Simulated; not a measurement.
# Ta3N5 (Cmcm): band gap by G0W0 on r2SCAN

How far does one-shot GW move the r2SCAN gap of Ta3N5 (Cmcm)?

Main program and level: unnamed code; r2SCAN, then G0W0 on it, plane waves, PAW.

**1. The starting structure**

Symmetry: Cmcm, No. 63, orthorhombic system. The conventional cell has a = 3.886 Å, b = 10.212 Å, c = 10.262 Å, α = 90.00°, β = 90.00°, γ = 90.00°. Nearest to Ta lie 6 N at 2.04 to 2.14 Å. Ta has 6 N at 1.96 to 2.24 Å nearest. N has 4 Ta at 2.06 to 2.22 Å nearest. Nearest to N lie 3 Ta at 1.96 to 2.04 Å. Nearest to N lie 4 Ta at 2.03 to 2.24 Å. Farther neighbours and most contacts between anions are not listed.

Structure file:

```xyz
16
Lattice="1.9431 -5.1059 0.0000 1.9431 5.1059 0.0000 0.0000 0.0000 10.2624" Properties=species:S:1:pos:R:3 pbc="T T T"
Ta    1.9431   -3.0932    2.5656
Ta    1.9431    3.0932    7.6968
Ta    1.9431   -3.7319    5.7373
Ta    1.9431    3.7319    0.6061
Ta    1.9431    3.7319    4.5251
Ta    1.9431   -3.7319    9.6563
N     1.9431    2.6879    2.5656
N     1.9431   -2.6879    7.6968
N     1.9431   -4.6258    1.2263
N     1.9431    4.6258    6.3575
N     1.9431    4.6258    9.0361
N     1.9431   -4.6258    3.9049
N     1.9431   -1.9543    0.7572
N     1.9431    1.9543    5.8884
N     1.9431    1.9543    9.5052
N     1.9431   -1.9543    4.3740
```

The cell and positions come from the Crystallography Open Database and are kept as given unless a step says otherwise. Spin-orbit coupling is left out unless a step names it. The default PAW set here is soft_2. Its files were made with PBE.

**2. The r2SCAN band structure**

Levels along a band path and on the mesh show where this functional puts the band edges.

This step: DFT, r2SCAN, plane waves, PAW.

Contents of input.yaml:

```yaml
crystal:
  lattice:
    - [1.9431, -5.1059, 0.0]
    - [1.9431, 5.1059, 0.0]
    - [0.0, 0.0, 10.2624]
  atoms:
    - { symbol: Ta, position: [0.8029, 0.1971, 0.25] }
    - { symbol: Ta, position: [0.1971, 0.8029, 0.75] }
    - { symbol: Ta, position: [0.86545, 0.13455, 0.55906] }
    - { symbol: Ta, position: [0.13455, 0.86545, 0.05906] }
    - { symbol: Ta, position: [0.13455, 0.86545, 0.44094] }
    - { symbol: Ta, position: [0.86545, 0.13455, 0.94094] }
    - { symbol: "N", position: [0.23678, 0.76322, 0.25] }
    - { symbol: "N", position: [0.76322, 0.23678, 0.75] }
    - { symbol: "N", position: [0.95299, 0.04701, 0.11949] }
    - { symbol: "N", position: [0.04701, 0.95299, 0.61949] }
    - { symbol: "N", position: [0.04701, 0.95299, 0.88051] }
    - { symbol: "N", position: [0.95299, 0.04701, 0.38051] }
    - { symbol: "N", position: [0.69138, 0.30862, 0.07378] }
    - { symbol: "N", position: [0.30862, 0.69138, 0.57378] }
    - { symbol: "N", position: [0.30862, 0.69138, 0.92622] }
    - { symbol: "N", position: [0.69138, 0.30862, 0.42622] }
kpoints:
  mp_grid: { grid: [6, 6, 2] }
  band_path:
    path:
      - [[0.0, 0.0, 0.0], [-0.5, 0.5, 0.0], [-0.28620643, 0.71379357, 0.0]]
      - [[0.28620643, 0.28620643, 0.0], [0.0, 0.0, 0.0], [0.0, 0.0, 0.5], [0.28620643, 0.28620643, 0.5]]
      - [[-0.28620643, 0.71379357, 0.5], [-0.5, 0.5, 0.5], [-0.5, 0.5, 0.0]]
      - [[0.0, 0.0, 0.0], [0.0, 0.5, 0.0], [0.0, 0.5, 0.5], [0.0, 0.0, 0.5], [-0.5, 0.5, 0.5]]
    npoints: 10
hamiltonian:
  xc: r2scan
scf:
  occupations: { method: fermi_dirac, width: 0.02 }
  n_extra_bands: 9
output:
  eigenvalues: true
  write_density: true
  write_potential: true
  elf: true
  volumetric_format: npy
```

Launch:

```sh
dft run input.yaml --threads 3 --pin off --max-ram 92160MiB --backend cuda --events-out ev --progress --plain --runs-dir out --devices 1 --max-vram 13GiB
```

Numbers of over 12 decimals in the logs are rounded to 6 here.

Output:

```text
scf.n_extra_bands = 9 over 64 filled bands (N_el = 128.0): the run solves 73 bands
GPUs: using 1 of 1 available (devices: 1).
Engine: dft, x86_64-unknown-linux-gnu
Pseudopotentials: kind: paw
Pseudopotential: Ta, paw, valence charge 13, recommended cutoff 500 eV (meta_gga), Ta.paw
Pseudopotential: N, paw, valence charge 5, recommended cutoff 500 eV (meta_gga), N.paw
Functional definition: r2SCAN
  parameter k0 = 0.174
  parameter k1 = 0.065
  parameter a1 = 4.9479
  exchange = r2scan_x(k0 = k0, k1 = k1, a1 = a1)
  correlation = r2scan_c
device memory: the entry about to start is reckoned to put 5.1 GiB on a device that reports 41.8 GiB free (of which the cap on the GPU budget leaves the run 13.0 GiB)
GPU FFT provider: cuFFT
GPU libraries: cuBLAS 13.8.2, cuFFT 12.4.0, cuSOLVER 12.3.4
Crystal: 16 atoms, lattice volume = 203.632 Å³
Basis set: ecut = 500 eV, 5109 PW (Γ), exchange–correlation on 160×160×300 points (64 copies of the dense FFT grid, shifted against one another)
Bands: 73, of which v1, the nominal top of the filled ones, is band 64 counted from 1 (63 counted from 0)
Symmetry: 8 space group operations
Space group: Cmcm (ITA 63), of the structure as read, at distance tolerance 5.9e-5 Å
k-points: 26 of 72
Non-local potential: Ta, projectors of the file, l = 0: 3, l = 1: 2, l = 2: 2, l = 3: 1
Non-local potential: N, projectors of the file, l = 0: 2, l = 1: 2, l = 2: 1
PAW form: soft (Blöchl's): semilocal exchange-correlation on the pseudo side does not see the compensation charge
PAW frozen core: Ta, regenerated for the run's functional (the file was generated under x = pbe(κ = 0.804, μ = 0.219515), c = pbe(β = 0.066725))
PAW frozen core: N, regenerated for the run's functional (the file was generated under x = pbe(κ = 0.804, μ = 0.219515), c = pbe(β = 0.066725))
PAW one-centre angular grid: Ta, 590 points (default); XC on 160 Gauss nodes
PAW one-centre angular grid: N, 302 points (default); XC on 160 Gauss nodes
Initial density: superposition of atomic densities (neutral atoms: chi_scale 0, normalization atom), corrected by the library's trained network
Initial wavefunctions: pseudopotential atomic-orbital guess
GPU buffer pool allocated for 120000 grid points (all kernels)
GPU transforms: local potential and band sums: pruned to the plane-wave sphere, on 40×40×75
Functional: x = r2scan, c = r2scan; τ floored in thin density (d = 2e-4 eV/Å³)
SCF iter   1: F=—  HF=-63534.163451 eV  |F-HF|=—  |Δ(HF+E_count)|=         —  Δρ=1.29e-2  dr2=3.67e-1  dr2_τ=1.47e0  ethr=1.77e-3  ⟨swp⟩=8.1  Hψ=7937  notcnv=0  defer=1
preconditioner: auto → Resta (q_TF=auto, 2.525 Å⁻¹)  ε∞=7.1  [insulator: Δε(μ)=1.717 eV  Ē_g=9.425 eV  σ=0.020 eV  W_gap=1.00  n_scr=56 (ndim 8)  ℏωp=23.3 eV  f_vac=0.062  D(μ)=0.00/eV (n_scr^D=0)  ε∞_Penn≈7.1]
SCF iter   2: F=—  HF=-63534.386457 eV  |F-HF|=—  |Δ(HF+E_count)|=   2.23e-1  Δρ=6.82e-3  dr2=5.05e-2  dr2_τ=1.30e-2  ethr=2.87e-4  ⟨swp⟩=2.6  Hψ=3455  notcnv=0  defer=80
SCF iter   3: F=—  HF=-63534.390441 eV  |F-HF|=—  |Δ(HF+E_count)|=   3.98e-3  Δρ=2.50e-3  dr2=7.96e-3  dr2_τ=9.55e-4  ethr=3.95e-5  ⟨swp⟩=2.5  Hψ=2972  notcnv=0  defer=80
SCF iter   4: F=—  HF=-63534.391574 eV  |F-HF|=—  |Δ(HF+E_count)|=   1.13e-3  Δρ=5.36e-4  dr2=5.59e-4  dr2_τ=1.29e-4  ethr=6.22e-6  ⟨swp⟩=2.1  Hψ=2618  notcnv=0  defer=80
SCF iter   5: F=—  HF=-63534.391721 eV  |F-HF|=—  |Δ(HF+E_count)|=   1.47e-4  Δρ=1.92e-4  dr2=1.12e-4  dr2_τ=7.36e-6  ethr=4.37e-7  ⟨swp⟩=2.0  Hψ=2858  notcnv=0  defer=80
SCF iter   6: F=—  HF=-63534.391201 eV  |F-HF|=—  |Δ(HF+E_count)|=   5.21e-4  Δρ=5.85e-5  dr2=1.17e-5  dr2_τ=8.28e-7  ethr=8.76e-8  ⟨swp⟩=2.0  Hψ=2562  notcnv=0  defer=80
SCF iter   7: F=—  HF=-63534.391494 eV  |F-HF|=—  |Δ(HF+E_count)|=   2.93e-4  Δρ=1.60e-5  dr2=8.28e-7  dr2_τ=7.00e-8  ethr=9.14e-9  ⟨swp⟩=2.0  Hψ=2686  notcnv=0  defer=80
SCF iter   8: F=-63534.391494 eV  HF=-63534.391494 eV  |F-HF|=4.35e-9  |Δ(HF+E_count)|=   3.96e-7  Δρ=4.72e-6  dr2=8.32e-8  dr2_τ=1.42e-8  ethr=7.81e-11  ⟨swp⟩=10.2  Hψ=6397  notcnv=0
SCF 1 converged in 8 iterations: F = -63534.391494 eV  dr2 = 8.32e-8
  greatest PAW one-centre occupation: 0.998 electrons in one spin orbital (limit 2), on the Ta atom at site 5 (counted from 0), in its partial waves of l = 0
device memory: the entry about to start is reckoned to put 3.5 GiB on a device that reports 33.1 GiB free (of which the cap on the GPU budget leaves the run 13.0 GiB)
NSCF: frozen V_eff on 114 k-points
SCF converged after 8 iterations
Free energy (F): -63534.391494 eV
Harris-Foulkes:  -63534.391494 eV  (|F-HF|=4.35e-9)
Internal energy: -63534.391494 eV  (E = F + TS)
E sigma→0 (E₀):  -63534.391494 eV
Fermi energy:    12.521594 eV
--- Per-component energies (eV) ---
  E_band       = -1108.268386
  E_kinetic    = 3507.168289
  E_local      = -7469.012327  (includes V_loc(G=0)·N_el)
  E_nonlocal   = 538.505575
  E_hartree    = 2647.969184
  E_xc         = -1824.647362
  E_vxc        = -2177.121426  (∫ρ·V_xc dr)
  E_paw        = -51826.103622  (= ΣΔE_a)
  E_vpaw       = -918.339872  (= ΣTr[D̂ρ^β])
  E_aug_tail   = 0.000634  (compensation charges beyond the density's cutoff)
  E_vtau       = 114.580805  (kinetic-family band-sum trace: ∫τ·v_τ [+ j·A + Jᵃ·Aᵃ] dr)
  E_ewald      = -9103.438537
  E_core_change = -4.833327  (= ΣΔE_core)
  E_smearing   = -0.000000  (= −TS)
  E_closure    = -0.000000  (closes the sum)
  Σ components = -63534.391494   (vs F -63534.391494, Δ=0.00e0)
--- Band table (eV; the first three rows and the last of 26) ---
  k-point 0: bands = [... 60 lower, 10.8794, 11.1769, 11.4183, 11.7103, 13.5383, 13.8314, 14.2204, 14.5597, ... 5 higher]
  k-point 1: bands = [... 60 lower, 10.9684, 10.9684, 11.1615, 11.1615, 13.7070, 13.7070, 14.6004, 14.6004, ... 5 higher]
  k-point 2: bands = [... 60 lower, 10.7904, 11.0233, 11.1313, 11.6085, 14.1061, 14.2551, 14.4122, 14.8203, ... 5 higher]
  k-point 25: bands = [... 60 lower, 10.5031, 10.5031, 11.1009, 11.1009, 13.6562, 13.6562, 14.7746, 14.7746, ... 5 higher]
```

It took 13 s on 1 × NVIDIA H100 80GB HBM3 (shared by 6 runs) with 3 threads of AMD EPYC 7R13 (Zen 3), shared host; peak memory 1.4 GiB; 17 s of CPU time.

This step gave:

* filled bands: 64
* gap: 1.545 eV
* valence top at: k = (0.143, 0.143, 0.000)
* conduction bottom at: Y
* least direct gap: 1.805 eV

Over mesh and path the gap is 1.545 eV, from k = (0.143, 0.143, 0.000) to k = (-0.500, 0.500, 0.000). The least direct gap found is 1.805 eV, at k = (-0.250, 0.250, 0.000). On the 6×6×2 mesh alone the same run gives 1.592 eV, so that mesh misses an edge of r2SCAN: 1.592 − 1.545 = +0.047 eV.

Electronic bands along the path, in eV, zero at the top of the highest nominally filled band:

```csv
point,band 61,band 62,band 63,band 64,band 65,band 66,band 67,band 68
Γ,-0.88,-0.59,-0.34,-0.05,1.77,2.07,2.46,2.80
halfway,-1.11,-0.75,-0.60,-0.16,1.65,2.37,2.67,2.69
Y,-1.03,-0.99,-0.85,-0.36,1.55,2.18,2.67,3.29
halfway,-0.88,-0.83,-0.82,-0.67,2.67,2.85,2.88,3.01
C0,-1.51,-1.17,-0.90,-0.52,2.16,2.64,2.70,3.10
jump to Σ0,-1.51,-1.17,-0.90,-0.52,2.16,2.64,2.70,3.10
halfway,-1.00,-0.73,-0.68,0.00,2.11,2.82,2.89,3.30
Γ,-0.88,-0.59,-0.34,-0.05,1.77,2.07,2.46,2.80
halfway,-0.77,-0.65,-0.43,-0.38,1.83,2.04,2.58,2.84
Z,-0.79,-0.79,-0.60,-0.60,1.94,1.94,2.84,2.84
halfway,-0.92,-0.92,-0.48,-0.48,2.63,2.63,3.23,3.23
A0,-1.22,-1.22,-1.04,-1.04,2.68,2.68,3.06,3.06
jump to E0,-1.22,-1.22,-1.04,-1.04,2.68,2.68,3.06,3.06
halfway,-1.00,-1.00,-0.67,-0.67,2.86,2.86,2.95,2.95
T,-1.26,-1.26,-0.66,-0.66,1.89,1.89,3.01,3.01
halfway,-1.24,-1.13,-0.76,-0.48,1.66,2.10,2.79,3.22
Y,-1.03,-0.99,-0.85,-0.36,1.55,2.18,2.67,3.29
jump to Γ,-0.88,-0.59,-0.34,-0.05,1.77,2.07,2.46,2.80
halfway,-0.97,-0.80,-0.66,-0.14,2.28,2.88,3.03,3.22
S,-1.13,-1.09,-0.61,-0.44,2.08,2.13,2.97,3.29
halfway,-0.98,-0.92,-0.62,-0.47,2.19,2.21,3.00,3.11
R,-0.81,-0.81,-0.57,-0.57,2.29,2.29,3.01,3.01
halfway,-0.99,-0.99,-0.47,-0.47,2.73,2.73,3.02,3.02
Z,-0.79,-0.79,-0.60,-0.60,1.94,1.94,2.84,2.84
halfway,-0.88,-0.88,-0.75,-0.75,1.97,1.97,3.04,3.04
T,-1.26,-1.26,-0.66,-0.66,1.89,1.89,3.01,3.01
```

Electrostatic potential energy in the bc plane of the conventional cell at fractional x = 0.000, with atoms of Ta and N within 0.2 Å of it. With pseudopotentials it is smooth inside the atoms' cores, unlike the true potential.

Ten even steps from '_' (-61 eV) to '@' (17 eV), each cell a mean:
```
%%%%##****##%%%%++==##@@@@@@@@@@@@@@@@@@@@@@##==..__::++%%
**==**%%%%@@@@**..__==%%@@@@@@@@@@@@@@@@@@%%##--____..++##
--__::##@@@@@@##==--**@@@@@@@@@@@@@@@@@@@@@@%%++--::==**##
++::==##########%%%%@@@@@@@@@@@@@@@@@@@@@@@@%%%%######%%%%
@@%%%%##++----++##@@@@@@@@@@@@@@@@@@@@@@@@##++##%%@@@@@@@@
@@@@%%**::____::**%%@@@@@@@@@@@@@@@@@@@@##::__--%%@@@@@@@@
@@@@%%**--____--**%%@@@@@@@@@@@@@@@@@@@@%%--::==%%@@@@@@@@
%%**####**==++**%%@@@@@@@@@@@@@@@@@@@@@@@@%%##%%%%%%%%@@@@
--..--##%%%%%%%%####%%@@@@@@@@@@@@@@@@@@@@@@%%##**++**%%%%
==..--##@@@@@@**::..++@@@@@@@@@@@@@@@@@@@@@@##==..__::**##
%%####%%%%%%%%**::..++@@@@@@@@@@@@@@@@@@@@@@##--____..++##
@@%%**++++**%%%%##**%%@@@@@@@@@@@@@@@@@@@@@@##++::..--**%%
%%##--____::**%%@@@@@@@@@@@@@@@@@@@@%%++==**%%##****##%%%%
##**--____::++%%@@@@@@@@@@@@@@@@@@@@##::__--%%@@%%%%##++++
**##++--::==##%%@@@@@@@@@@@@@@@@@@@@%%==--**%%@@@@%%==__..
##@@%%######%%@@@@@@@@@@@@@@@@@@@@@@@@@@%%%%######%%**----
@@@@@@@@@@%%****%%@@@@@@@@@@@@@@@@@@@@@@%%**==::==**%%%%%%
@@@@@@@@@@**....++@@@@@@@@@@@@@@@@@@@@@@##==______==##@@@@
@@@@@@@@@@**::::**@@@@@@@@@@@@@@@@@@@@@@##++..__..++##@@@@
@@@@@@%%%%%%##%%@@@@@@@@@@@@@@@@@@@@@@@@%%##++==++####**##
**%%##++++**%%@@@@@@@@@@@@@@@@@@@@@@@@######%%%%%%%%++..::
**##==....--**%%@@@@@@@@@@@@@@@@@@@@##::..==%%@@@@%%++..::
%%**--____..++%%@@@@@@@@@@@@@@@@@@@@##::..==%%%%%%%%######
%%##==::..==**%%@@@@@@@@@@@@@@@@@@@@@@##**%%%%##++==**##%%
```
Columns run along b (10.2 Å; values clipped at the 3rd and 97th percentile), rows up along c (10.3 Å), edges of the conventional cell, whose origin can differ from the input's. Atoms in or near the plane, at fractional coordinates: Ta at (0.20, 0.75), Ta at (0.80, 0.25), Ta at (0.13, 0.06), Ta at (0.87, 0.56), Ta at (0.87, 0.94), Ta at (0.13, 0.44), N at (0.76, 0.75), N at (0.24, 0.25), N at (0.05, 0.62), N at (0.95, 0.12), N at (0.95, 0.38), N at (0.05, 0.88), N at (0.31, 0.57), N at (0.69, 0.07) and more.

ELF in the bc plane of the conventional cell at fractional x = 0.000, with atoms of Ta and N within 0.2 Å of it. It is the smooth field of the valence electrons, not physical close to the nuclei.

Values, 13 rows by 16 columns, each cell a mean:
```
0.60 0.55 0.32 0.43 0.63 0.61 0.67 0.14 0.02 0.10 0.33 0.32 0.38 0.52 0.50 0.36
0.54 0.64 0.41 0.37 0.65 0.69 0.60 0.11 0.01 0.01 0.07 0.24 0.32 0.54 0.48 0.56
0.60 0.52 0.50 0.55 0.42 0.29 0.18 0.02 0.01 0.05 0.41 0.72 0.65 0.60 0.19 0.36
0.41 0.36 0.54 0.49 0.47 0.14 0.08 0.01 0.01 0.06 0.49 0.72 0.54 0.71 0.23 0.20
0.62 0.66 0.38 0.36 0.59 0.70 0.51 0.08 0.01 0.02 0.14 0.42 0.44 0.45 0.34 0.58
0.65 0.64 0.33 0.48 0.59 0.54 0.69 0.15 0.01 0.04 0.16 0.17 0.36 0.52 0.50 0.44
0.29 0.48 0.53 0.43 0.57 0.68 0.41 0.06 0.04 0.38 0.71 0.69 0.44 0.48 0.50 0.35
0.57 0.54 0.50 0.47 0.11 0.10 0.03 0.01 0.07 0.56 0.66 0.49 0.62 0.28 0.67 0.55
0.70 0.23 0.39 0.52 0.60 0.32 0.04 0.01 0.03 0.30 0.60 0.53 0.45 0.37 0.64 0.65
0.17 0.15 0.68 0.55 0.61 0.64 0.14 0.01 0.01 0.03 0.08 0.36 0.52 0.51 0.33 0.32
0.59 0.17 0.42 0.64 0.70 0.45 0.07 0.01 0.02 0.19 0.42 0.40 0.52 0.48 0.55 0.69
0.64 0.50 0.57 0.39 0.16 0.07 0.02 0.01 0.06 0.52 0.70 0.59 0.55 0.30 0.70 0.46
0.31 0.52 0.50 0.49 0.40 0.51 0.25 0.03 0.05 0.49 0.73 0.65 0.51 0.35 0.49 0.50
```
Columns run along b (10.2 Å), rows up along c (10.3 Å), edges of the conventional cell, whose origin can differ from the input's. Atoms in or near the plane, at fractional coordinates: Ta at (0.20, 0.75), Ta at (0.80, 0.25), Ta at (0.13, 0.06), Ta at (0.87, 0.56), Ta at (0.87, 0.94), Ta at (0.13, 0.44), N at (0.76, 0.75), N at (0.24, 0.25), N at (0.05, 0.62), N at (0.95, 0.12), N at (0.95, 0.38), N at (0.05, 0.88), N at (0.31, 0.57), N at (0.69, 0.07) and more.

[end of part 1 of 3]

[Paths, hosts, dates, memory and timing lines, banners, echoed tables and standing remarks are left out of the program output.]

[Logs are printed without paths, hosts, clocks, repeated set-up lines and the standing remarks that a program may print on its own settings, such as how far it seeks lower states.]

[Runs of the session that timed out or met a known fault of the program may be left out.]

[Cells called generated may have been cut or substituted from an entry of the Crystallography Open Database or the Materials Project.]

[Hosts, paths, dates, database ids (printed as entryN), source tags and the programs' standing remarks are cut or masked in the printed files.]

[Where an RPA ε∞ is given, it is that of the G0W0 mesh and is not shown converged in it. Names of k-points follow the symmetry that the program found, which can be lower than the space group named. Band edges on a path are those of the sampled points; other points can move an edge, and change direct to indirect where valleys lie close.]

[Hybrid gaps are those of their k-mesh and are not shown converged in it.]
